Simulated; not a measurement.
**Optical response of a layer of MoSe2 (model structure)**

Aim: how much light one layer of MoSe2 (model structure) absorbs, and at which energies. The cell was made here by substitution or stacking, whether or not such a phase is known.

Method: DFT, PBE, plane-wave PAW, default files, scalar-relativistic, independent-particle optical response without local fields.

### 1. The structure

The cell holds 3 atoms: 1 Mo and 2 Se. Cell: a = 3.394 Å, b = 3.394 Å, c = 30.419 Å, α = 90.0°, β = 90.0°, γ = 60.0°. All S replaced by Se in a single layer of MoS2. Vacuum lies along c. The height across the vacuum is the one that the program set for its solve, not the one typed.

### 2. Relaxation

The structure was built or cut out here, so it is relaxed before any spectrum is computed.

This step: DFT, PBE, plane-wave PAW, default files, scalar-relativistic, relaxation.

Contents of input.yaml:

```yaml
crystal:
  lattice:
    - [3.3943956, 0.0, 0.0]
    - [1.6971978, 2.93963283, 0.0]
    - [0.0, 0.0, 19.08115]
  atoms:
    - { symbol: Mo, position: [0.66666667, 0.66666667, 0.5001731] }
    - { symbol: Se, position: [0.0, 0.0, 0.41327313] }
    - { symbol: Se, position: [0.0, 0.0, 0.58672687] }
  periodic: [true, true, false]
kpoints:
  mp_grid: { grid: [8, 8, 1] }
scf:
  occupations: { method: fermi_dirac, width: 0.05 }
hamiltonian:
  xc: pbe
  pseudopotentials: { kind: paw }
output:
  forces: true
  stress: true
relax:
  f_tol: 0.02
  max_steps: 50
  cell: {}
```

On the command line:

```sh
> dft run input.yaml --threads 4 --pin off --max-ram 8192MiB --backend cpu --events-out ev --progress --plain --runs-dir out
```

Numbers of over 12 decimals in the logs are rounded to 6 here.

The program printed:

```text
Warning: crystal.periodic: the lattice vector that does not repeat stood 0.000° off the slab's normal, 19.081 Å along it as the deck builds it. The run solves the slab on a vector along the normal, 30.419 Å long, with every atom where it was (on the deck's vector they left 15.77 Å outside them, and the widest stretch free of ions among them is 1.66 Å). A fractional position that the run reports is one of the run's ce [...]
crystal.periodic: the lattice vector that does not repeat stood 0.000° off the slab's normal, 19.081 Å along it as the deck builds it. The run solves the slab on a vector along the normal, 30.419 Å long, with every atom where it was (on the deck's vector they left 15.77 Å outside them, and the widest stretch free of ions among them is 1.66 Å). A fractional position that the run reports is one of the run's cell, which [...]
Engine: dft, x86_64-unknown-linux-gnu
Pseudopotentials: kind: paw
Pseudopotential: Mo, paw, valence charge 14, recommended cutoff 420 eV (normal), Mo.paw
Pseudopotential: Se, paw, valence charge 16, recommended cutoff 420 eV (normal), Se.paw
Functional definition: PBE
  parameter kappa = 0.804
  parameter beta = 0.066725
  exchange = pbe_x(kappa = kappa, mu = beta*pi^2/3)
  correlation = pbe_c(beta = beta)
Crystal: 3 atoms, lattice volume = 303.533 Å³
Basis set: ecut = 420 eV, 5957 PW (Γ), exchange–correlation on 48×48×432 points (8 copies of the dense FFT grid, shifted against one another)
Bands: 28, of which v1, the nominal top of the filled ones, is band 23 counted from 1 (22 counted from 0)
Symmetry: 6 space group operations
Space group: P3m1 (ITA 156), of the structure as read, at distance tolerance 6.7e-5 Å
k-points: 10 of 64 (time reversal used)
Non-local potential: Mo, projectors of the file, l = 0: 3, l = 1: 2, l = 2: 2, l = 3: 1
Non-local potential: Se, projectors of the file, l = 0: 2, l = 1: 2, l = 2: 3, l = 3: 1
PAW form: soft (Blöchl's): semilocal exchange-correlation on the pseudo side does not see the compensation charge
PAW one-centre angular grid: Mo, 590 points (default); XC on 64 Gauss nodes
PAW one-centre angular grid: Se, 590 points (default); XC on 64 Gauss nodes
Initial density: superposition of atomic densities (neutral atoms: chi_scale 0, normalization atom), corrected by the library's trained network
Initial wavefunctions: pseudopotential atomic-orbital guess
Functional: x = pbe(κ = 0.804, μ = 0.219515), c = pbe(β = 0.066725)
SCF iter   1: F=—  HF=-15896.181258 eV  |F-HF|=—  |Δ(HF+E_count)|=         —  Δρ=2.14e-3  dr2=5.47e-3  ethr=1.77e-3  ⟨swp⟩=13.5  Hψ=1828  notcnv=0
preconditioner: auto → Resta (q_TF=auto, 1.992 Å⁻¹)  ε∞=2.3  [insulator: Δε(μ)=1.456 eV  Ē_g=8.079 eV  σ=0.050 eV  W_gap=1.00  n_scr=18 (ndim 8)  ℏωp=9.0 eV  f_vac=0.768  D(μ)=0.00/eV (n_scr^D=0)  ε∞_Penn≈2.3  vacuum switching on, ρ_ref=4.7e-3 e/Å³]
SCF iter   2: F=—  HF=-15896.183601 eV  |F-HF|=—  |Δ(HF+E_count)|=   2.34e-3  Δρ=1.19e-3  dr2=1.78e-3  ethr=1.19e-5  ⟨swp⟩=3.8  Hψ=758  notcnv=0  defer=2
SCF iter   3: F=—  HF=-15896.185792 eV  |F-HF|=—  |Δ(HF+E_count)|=   2.19e-3  Δρ=7.52e-4  dr2=2.97e-3  ethr=3.86e-6  ⟨swp⟩=3.0  Hψ=426  notcnv=0  defer=2
SCF iter   4: F=—  HF=-15896.185887 eV  |F-HF|=—  |Δ(HF+E_count)|=   9.49e-5  Δρ=1.88e-4  dr2=1.72e-4  ethr=3.86e-6  ⟨swp⟩=2.9  Hψ=405  notcnv=0  defer=2
SCF iter   5: F=—  HF=-15896.185917 eV  |F-HF|=—  |Δ(HF+E_count)|=   2.95e-5  Δρ=4.21e-5  dr2=2.76e-5  ethr=3.74e-7  ⟨swp⟩=3.2  Hψ=489  notcnv=0  defer=2
SCF iter   6: F=—  HF=-15896.185904 eV  |F-HF|=—  |Δ(HF+E_count)|=   1.28e-5  Δρ=2.24e-5  dr2=1.02e-6  ethr=6.00e-8  ⟨swp⟩=2.7  Hψ=382  notcnv=0  defer=2
SCF iter   7: F=-15896.185905 eV  HF=-15896.185905 eV  |F-HF|=1.50e-8  |Δ(HF+E_count)|=   1.14e-6  Δρ=4.64e-6  dr2=8.37e-8  ethr=2.17e-10  ⟨swp⟩=5.9  Hψ=1570  notcnv=0
SCF 1 converged in 7 iterations: F = -15896.185905 eV  dr2 = 8.37e-8
  greatest PAW one-centre occupation: 1.000 electrons in one spin orbital (limit 2), on the Se atom at site 2 (counted from 0), in its partial waves of l = 2
relax step   1: F+E_penalty+E_count = -15896.18590511 eV  Δ(F+E_penalty+E_count) = +0.000e0 eV  max|allowed force component| = 2.094e-1 eV/Å  Δτ_max = 0.0000 Å  P = -3.057 N/m  Ω = 303.533 Å³  fix = [c, alpha, beta]  reactions: c -0.000 N/m  (7 SCF iters, dr2 threshold 1.00e-7 eV, accepted)
Crystal: 3 atoms, lattice volume = 286.546 Å³
Basis set: ecut = 420 eV, 5705 PW (Γ), exchange–correlation on 48×48×432 points (8 copies of the dense FFT grid, shifted against one another)
Initial density: handed on by an earlier stage of this run
Initial wavefunctions: those handed on with the density
iter 1 solved again at ethr=4.51e-5 eV; its pass at ethr=3.10e-3 eV (dr2=2.07e-2 eV) is discarded
SCF iter   1: F=—  HF=-15896.227268 eV  |F-HF|=—  |Δ(HF+E_count)|=         —  Δρ=1.49e-3  dr2=2.27e-2  ethr=4.51e-5  ⟨swp⟩=3.1  Hψ=2005  notcnv=0
preconditioner: auto → Resta (q_TF=auto, 2.011 Å⁻¹)  ε∞=2.2  [insulator: Δε(μ)=1.762 eV  Ē_g=8.337 eV  σ=0.050 eV  W_gap=1.00  n_scr=18 (ndim 8)  ℏωp=9.3 eV  f_vac=0.766  D(μ)=0.00/eV (n_scr^D=0)  ε∞_Penn≈2.2  vacuum switching on, ρ_ref=5.0e-3 e/Å³]
SCF iter   2: F=—  HF=-15896.224949 eV  |F-HF|=—  |Δ(HF+E_count)|=   2.32e-3  Δρ=1.57e-3  dr2=1.57e-2  ethr=4.51e-5  ⟨swp⟩=3.1  Hψ=451  notcnv=0
SCF iter   3: F=—  HF=-15896.223516 eV  |F-HF|=—  |Δ(HF+E_count)|=   1.43e-3  Δρ=6.81e-4  dr2=4.08e-3  ethr=3.41e-5  ⟨swp⟩=2.6  Hψ=398  notcnv=0
SCF iter   4: F=—  HF=-15896.223185 eV  |F-HF|=—  |Δ(HF+E_count)|=   3.31e-4  Δρ=3.40e-4  dr2=7.98e-4  ethr=8.87e-6  ⟨swp⟩=2.2  Hψ=341  notcnv=0
SCF iter   5: F=—  HF=-15896.223216 eV  |F-HF|=—  |Δ(HF+E_count)|=   3.16e-5  Δρ=1.96e-4  dr2=9.28e-4  ethr=1.73e-6  ⟨swp⟩=3.1  Hψ=407  notcnv=0
SCF iter   6: F=—  HF=-15896.223153 eV  |F-HF|=—  |Δ(HF+E_count)|=   6.36e-5  Δρ=3.92e-5  dr2=1.56e-5  ethr=1.73e-6  ⟨swp⟩=1.8  Hψ=300  notcnv=0
SCF iter   7: F=—  HF=-15896.223145 eV  |F-HF|=—  |Δ(HF+E_count)|=   7.81e-6  Δρ=2.17e-5  dr2=2.49e-6  ethr=3.39e-8  ⟨swp⟩=3.2  Hψ=590  notcnv=0
SCF iter   8: F=-15896.223145 eV  HF=-15896.223145 eV  |F-HF|=1.27e-7  |Δ(HF+E_count)|=   1.95e-7  Δρ=7.73e-6  dr2=2.69e-7  ethr=6.52e-10  ⟨swp⟩=5.1  Hψ=1480  notcnv=0
SCF 2 converged in 8 iterations: F = -15896.223145 eV  dr2 = 2.69e-7
  greatest PAW one-centre occupation: 1.000 electrons in one spin orbital (limit 2), on the Se atom at site 1 (counted from 0), in its partial waves of l = 2
relax step   2: F+E_penalty+E_count = -15896.22314465 eV  Δ(F+E_penalty+E_count) = -3.724e-2 eV  max|allowed force component| = 9.014e-2 eV/Å  Δτ_max = 0.0264 Å  P = +0.831 N/m  Ω = 286.546 Å³  energy of the carried Pulay correction = +4.399e-4 eV  fix = [c, alpha, beta]  reactions: c +0.000 N/m  (8 SCF iters, dr2 threshold 3.00e-7 eV, accepted)
Crystal: 3 atoms, lattice volume = 290.755 Å³
Basis set: ecut = 420 eV, 5777 PW (Γ), exchange–correlation on 48×48×432 points (8 copies of the dense FFT grid, shifted against one another)
iter 1 solved again at ethr=3.48e-6 eV; its pass at ethr=3.10e-3 eV (dr2=1.60e-3 eV) is discarded
SCF iter   1: F=—  HF=-15896.226791 eV  |F-HF|=—  |Δ(HF+E_count)|=         —  Δρ=5.73e-4  dr2=1.44e-3  ethr=3.48e-6  ⟨swp⟩=3.7  Hψ=2015  notcnv=0
preconditioner: auto → Resta (q_TF=auto, 2.006 Å⁻¹)  ε∞=2.2  [insulator: Δε(μ)=1.678 eV  Ē_g=8.284 eV  σ=0.050 eV  W_gap=1.00  n_scr=18 (ndim 8)  ℏωp=9.2 eV  f_vac=0.768  D(μ)=0.00/eV (n_scr^D=0)  ε∞_Penn≈2.2  vacuum switching on, ρ_ref=5.0e-3 e/Å³]
SCF iter   2: F=—  HF=-15896.226470 eV  |F-HF|=—  |Δ(HF+E_count)|=   3.21e-4  Δρ=2.81e-4  dr2=4.18e-4  ethr=3.12e-6  ⟨swp⟩=3.0  Hψ=423  notcnv=0
SCF iter   3: F=—  HF=-15896.226543 eV  |F-HF|=—  |Δ(HF+E_count)|=   7.21e-5  Δρ=2.23e-4  dr2=1.19e-3  ethr=9.09e-7  ⟨swp⟩=3.5  Hψ=477  notcnv=0  recentre
SCF iter   4: F=—  HF=-15896.226443 eV  |F-HF|=—  |Δ(HF+E_count)|=   1.00e-4  Δρ=8.74e-5  dr2=2.66e-5  ethr=9.09e-7  ⟨swp⟩=2.7  Hψ=339  notcnv=0
SCF iter   5: F=—  HF=-15896.226429 eV  |F-HF|=—  |Δ(HF+E_count)|=   1.37e-5  Δρ=7.15e-5  dr2=4.38e-5  ethr=5.78e-8  ⟨swp⟩=3.3  Hψ=531  notcnv=0
SCF iter   6: F=—  HF=-15896.226424 eV  |F-HF|=—  |Δ(HF+E_count)|=   5.19e-6  Δρ=1.07e-5  dr2=5.38e-7  ethr=5.78e-8  ⟨swp⟩=2.5  Hψ=342  notcnv=0
SCF iter   7: F=-15896.226424 eV  HF=-15896.226424 eV  |F-HF|=5.03e-8  |Δ(HF+E_count)|=   7.63e-8  Δρ=3.89e-6  dr2=4.44e-8  ethr=6.52e-10  ⟨swp⟩=7.0  Hψ=1256  notcnv=0
SCF 3 converged in 7 iterations: F = -15896.226424 eV  dr2 = 4.44e-8
relax step   3: F+E_penalty+E_count = -15896.22642380 eV  Δ(F+E_penalty+E_count) = -3.279e-3 eV  max|allowed force component| = 8.885e-2 eV/Å  Δτ_max = 0.0169 Å  P = +0.046 N/m  Ω = 290.755 Å³  energy of the carried Pulay correction = +3.286e-4 eV  fix = [c, alpha, beta]  reactions: c +0.000 N/m  (7 SCF iters, dr2 threshold 3.00e-7 eV, accepted)
[...]
relax step   4: F+E_penalty+E_count = -15896.22676602 eV  Δ(F+E_penalty+E_count) = -3.422e-4 eV  max|allowed force component| = 2.376e-2 eV/Å  Δτ_max = 0.0068 Å  P = -0.081 N/m  Ω = 290.511 Å³  energy of the carried Pulay correction = +3.350e-4 eV  fix = [c, alpha, beta]  reactions: c -0.000 N/m  (7 SCF iters, dr2 threshold 3.00e-7 eV, accepted)
[...]
relax step   5: F+E_penalty+E_count = -15896.22681016 eV  Δ(F+E_penalty+E_count) = -4.414e-5 eV  max|allowed force component| = 3.366e-4 eV/Å  Δτ_max = 0.0011 Å  P = -0.000 N/m  Ω = 290.356 Å³  energy of the carried Pulay correction = +3.391e-4 eV  fix = [c, alpha, beta]  reactions: c -0.000 N/m  (4 SCF iters, dr2 threshold 3.53e-8 eV, accepted)
Initial wavefunctions: pseudopotential atomic-orbital guess (no wavefunctions were taken with the density)
iter 1 solved again at ethr=4.64e-7 eV; its pass at ethr=3.10e-3 eV (dr2=2.14e-4 eV) is discarded
SCF iter   1: F=—  HF=-15896.226469 eV  |F-HF|=—  |Δ(HF+E_count)|=         —  Δρ=2.66e-5  dr2=3.05e-7  ethr=4.64e-7  ⟨swp⟩=6.1  Hψ=2958  notcnv=0
eigensolver tolerance schedule: the retry pair's looser diagonalisation over-reported the residual by 698.60 of it (diagonalisation noise at 0.12 of the residual, at the tolerance the schedule requests for it); recorded, not acted on — ethr = c·dr2/N_el stays at c = 1.0e-1
preconditioner: auto → Resta (q_TF=auto, 2.007 Å⁻¹)  ε∞=2.2  [insulator: Δε(μ)=1.693 eV  Ē_g=8.281 eV  σ=0.050 eV  W_gap=1.00  n_scr=18 (ndim 8)  ℏωp=9.2 eV  f_vac=0.767  D(μ)=0.00/eV (n_scr^D=0)  ε∞_Penn≈2.2  vacuum switching on, ρ_ref=5.0e-3 e/Å³]
SCF iter   2: F=—  HF=-15896.226448 eV  |F-HF|=—  |Δ(HF+E_count)|=   2.12e-5  Δρ=1.39e-5  dr2=9.35e-8  ethr=6.64e-10  ⟨swp⟩=5.1  Hψ=809  notcnv=0
SCF iter   3: F=—  HF=-15896.226448 eV  |F-HF|=—  |Δ(HF+E_count)|=   8.71e-8  Δρ=4.32e-6  dr2=1.98e-7  ethr=2.03e-10  ⟨swp⟩=2.9  Hψ=578  notcnv=0
SCF iter   4: F=—  HF=-15896.226448 eV  |F-HF|=—  |Δ(HF+E_count)|=   1.12e-8  Δρ=2.42e-6  dr2=3.80e-8  ethr=2.03e-10  ⟨swp⟩=3.0  Hψ=391  notcnv=0
SCF iter   5: F=—  HF=-15896.226448 eV  |F-HF|=—  |Δ(HF+E_count)|=  7.75e-10  Δρ=7.82e-7  dr2=2.45e-9  ethr=8.25e-11  ⟨swp⟩=2.1  Hψ=376  notcnv=0
SCF iter   6: F=—  HF=-15896.226448 eV  |F-HF|=—  |Δ(HF+E_count)|=  2.06e-10  Δρ=3.39e-7  dr2=3.34e-10  ethr=5.33e-12  ⟨swp⟩=3.0  Hψ=437  notcnv=0
SCF iter   7: F=—  HF=-15896.226448 eV  |F-HF|=—  |Δ(HF+E_count)|=  4.31e-10  Δρ=9.82e-8  dr2=2.36e-11  ethr=1.00e-12  ⟨swp⟩=2.7  Hψ=420  notcnv=0
SCF iter   8: F=-15896.226448 eV  HF=-15896.226448 eV  |F-HF|=5.09e-11  |Δ(HF+E_count)|=  2.24e-10  Δρ=1.22e-8  dr2=7.49e-13  ethr=1.00e-12  ⟨swp⟩=9.6  Hψ=1550  notcnv=0
SCF 6 converged in 8 iterations: F = -15896.226448 eV  dr2 = 7.49e-13
relax step   6: F+E_penalty+E_count = -15896.22644760 eV  Δ(F+E_penalty+E_count) = +3.626e-4 eV  max|allowed force component| = 3.247e-4 eV/Å  Δτ_max = 0.0000 Å  P = +0.001 N/m  Ω = 290.356 Å³  fix = [c, alpha, beta]  reactions: c +0.000 N/m  stress off target by 7.98e-4 N/m on what of the cell is left free  SCF on the basis re-selected at this cell (its energy is not comparable with the rows above)  (8 SCF iters)
basis re-selected at this cell: Δ(F+E_penalty+E_count) = +3.626e-4 eV, ΔP = +0.001 N/m vs the last step (what re-selecting the basis moved, of the pressure what is left beyond the Pulay correction that the steps carried, after the strain that the cell walked since its last selection, with what the two solves' SCF thresholds leave and, on support functions, any second-order correction that the steps lacked; it is no m [...]
SCF converged after 8 iterations
Free energy (F): -15896.226448 eV
Harris-Foulkes:  -15896.226448 eV  (|F-HF|=5.09e-11)
Internal energy: -15896.226448 eV  (E = F + TS)
E sigma→0 (E₀):  -15896.226448 eV
Entropy (-TS):   -0.000000 eV (-0.000 meV/atom)
Fermi energy:    -4.585997 eV
--- Per-component energies (eV) ---
  E_band       = -1611.344099
  E_kinetic    = 678.047571
  E_local      = -124055.422413  (includes V_loc(G=0)·N_el)
  E_nonlocal   = -1047.949049
  E_hartree    = 61473.142494
  E_xc         = -392.171892
  E_vxc        = -425.729366  (∫ρ·V_xc dr)
  E_paw        = -7024.175833  (= ΣΔE_a)
  E_vpaw       = 293.425113  (= ΣTr[D̂ρ^β])
  E_aug_tail   = -0.001127  (compensation charges beyond the density's cutoff)
  E_ewald      = 54472.303802
  E_smearing   = -0.000000  (= −TS)
  E_closure    = 0.000000  (closes the sum)
  Σ components = -15896.226448   (vs F -15896.226448, Δ=0.00e0)
--- Forces (eV/Å), atoms counted from 1 ---
  atom   1  Mo     0.00000000     0.00000000    -0.00032472
  atom   2  Se    -0.00000000    -0.00000000     0.00024538
  atom   3  Se     0.00000000    -0.00000000     0.00007927
  max |Σ_I F_I| component: 6.00e-8 eV/Å
--- 2D stress c σ (N/m, compression-positive) ---
        0.000798       0.000000       0.000000
        0.000000       0.000798      -0.000000
        0.000000      -0.000000       0.000000
  P = ½ c Tr σ = 0.0008 N/m
--- Relaxed structure (5 steps of the walk, 5 accepted, 1 SCFs on fresh bases) ---
  F+E_penalty+E_count = -15896.22644760 eV   max|allowed force component| = 3.247e-4 eV/Å   (the final SCF, on the basis selected at the relaxed cell)
  cell:  # Å, volume = 290.3555 Å³
    - [3.319896, 0, 0]
    - [1.659948, 2.875114, 0]
    - [0, 0, 30.419393662002]
  atoms:
    - { symbol: Mo, position: [0.666667, 0.666667, 0.313671] }
    - { symbol: Se, position: [-5.650091695993075e-19, 3.7007434016308443e-17, 0.258808] }
    - { symbol: Se, position: [6.606721377757308e-19, 3.700743401630844e-17, 0.368534] }
```

Run time: 7.3 s. Hardware: 4 threads of Intel Xeon 6975P-C (Granite Rapids), shared host; peak memory 0.65 GiB; 24 s of CPU time.

With the open boundary the program solves in a cell lengthened to 30.4 Å along the normal; volumes below are of that cell.

Step by step:

```
step  energy less that of the first step (eV)  largest force component (eV/Å)  volume (Å³)
   1                                   0.0000                          0.2094       303.53
   2                                  -0.0372                          0.0901       286.55
   3                                  -0.0405                          0.0889       290.75
   4                                  -0.0409                          0.0238       290.51
   5                                  -0.0409                          0.0003       290.36
  6*                                  -0.0405                          0.0003       290.36
```

Relaxation steps marked * repeat the geometry before them on a plane-wave basis chosen anew for their cell, so energy and pressure can jump there.

Forces are held to the 6 operations that the run works with; a distortion that breaks them can't arise in this run.

```
cell as run  before  after  change
      a (Å)   3.394  3.320  -2.2 %
      b (Å)   3.394  3.320  -2.2 %
```

The atoms that moved most (Å, along periodic axes as changes of fractional coordinates times the final cell, across vacuum about the mean position):

```
atom     dx     dy      dz  length
 Se3  0.000  0.000   0.015   0.015
 Se2  0.000  0.000  -0.013   0.013
```

Final coordinates:

```cif
data_structure
_symmetry_space_group_name_H-M 'P 1'
_symmetry_Int_Tables_number 1
_cell_length_a 3.3199
_cell_length_b 3.3199
_cell_length_c 30.4194
_cell_angle_alpha 90.000
_cell_angle_beta 90.000
_cell_angle_gamma 60.000
_cell_volume 290.36
loop_
_atom_site_label
_atom_site_type_symbol
_atom_site_fract_x
_atom_site_fract_y
_atom_site_fract_z
_atom_site_occupancy
Mo1 Mo 0.66667 0.66667 0.31367 1
Se2 Se 0.00000 0.00000 0.25881 1
Se3 Se 0.00000 0.00000 0.36853 1
```

The relaxation ends with a largest force component of 3.2e-4 eV/Å.

(Continued in part 2 of 3.)

[Logs are printed without paths, hosts, clocks, repeated set-up lines and the standing remarks that a program may print on its own settings, such as how far it seeks lower states.]

[Hosts, paths, dates, database ids (printed as entryN), source tags and the programs' standing remarks are cut or masked in the printed files.]
